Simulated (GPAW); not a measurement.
Records of electronic-structure calculations.

### Optical response of CdF2

Symmetry: Fm-3m, No. 225, cubic system. Conventional cell: a = 5.388 Å, b = 5.388 Å, c = 5.388 Å, α = 90.00°, β = 90.00°, γ = 90.00°. Cd has 8 F at 2.33 Å nearest. Nearest to F lie 4 Cd at 2.33 Å. Farther neighbours and most contacts between anions are not listed.

```
method                                                                                           : DFT, LDA, plane-wave PAW (GPAW data sets), scalar-relativistic, RPA, optical limit (and 2 further levels or steps)
program                                                                                          : GPAW 26.7.0
settings of one run                                                                              : response mesh 16×16×16, line width 0.15 eV, local field cutoff 50 eV, cutoff 500 eV, RPA kernel
cost                                                                                             : 3 runs, 2.1 min in all on 1 thread of Arm Neoverse V2, shared host (the runs of this entry)
notes                                                                                            : In this version of GPAW the matrix elements of the optical limit are incomplete, which can lower ε − 1 by up to a tenth where first-row anions or d states rule, and shift it by more in d metals. Excitons and phonon-assisted transitions are missing; LDA gaps are as a rule too small, which pulls the onset down and ε∞ up. Distinct maxima of Im ε, read by a parabola through the highest points, lie at 6.42 eV (1.5), 9.91 eV (2.8), 12.06 eV (2.3) and 13.37 eV (2.5).
electronic dielectric constant ε∞, mean over x, y and z (by symmetry where fewer were run) (RPA) : 2.76
main peak of Im epsilon, first axis                                                              : 9.91 eV
centre of weight of the strongest loss peak in the window, first axis                            : 16.4 eV
```

At this level (LDA, RPA) CdF2 has ε∞ = 2.76 and n = 1.67 at 1550 nm, and Im ε peaks at 9.9 eV. On the mesh the gap is 2.78 eV and the least direct gap 3.22 eV, so on this mesh the band edges lie at different points.

[Machine, clock and banner lines and Python warnings are left out of the logs.]

[Logs are printed without paths, hosts, clocks, repeated set-up lines and the standing remarks that a program may print on its own settings, such as how far it seeks lower states.]

[Hosts, paths, dates, database ids (printed as entryN), source tags and the programs' standing remarks are cut or masked in the printed files.]
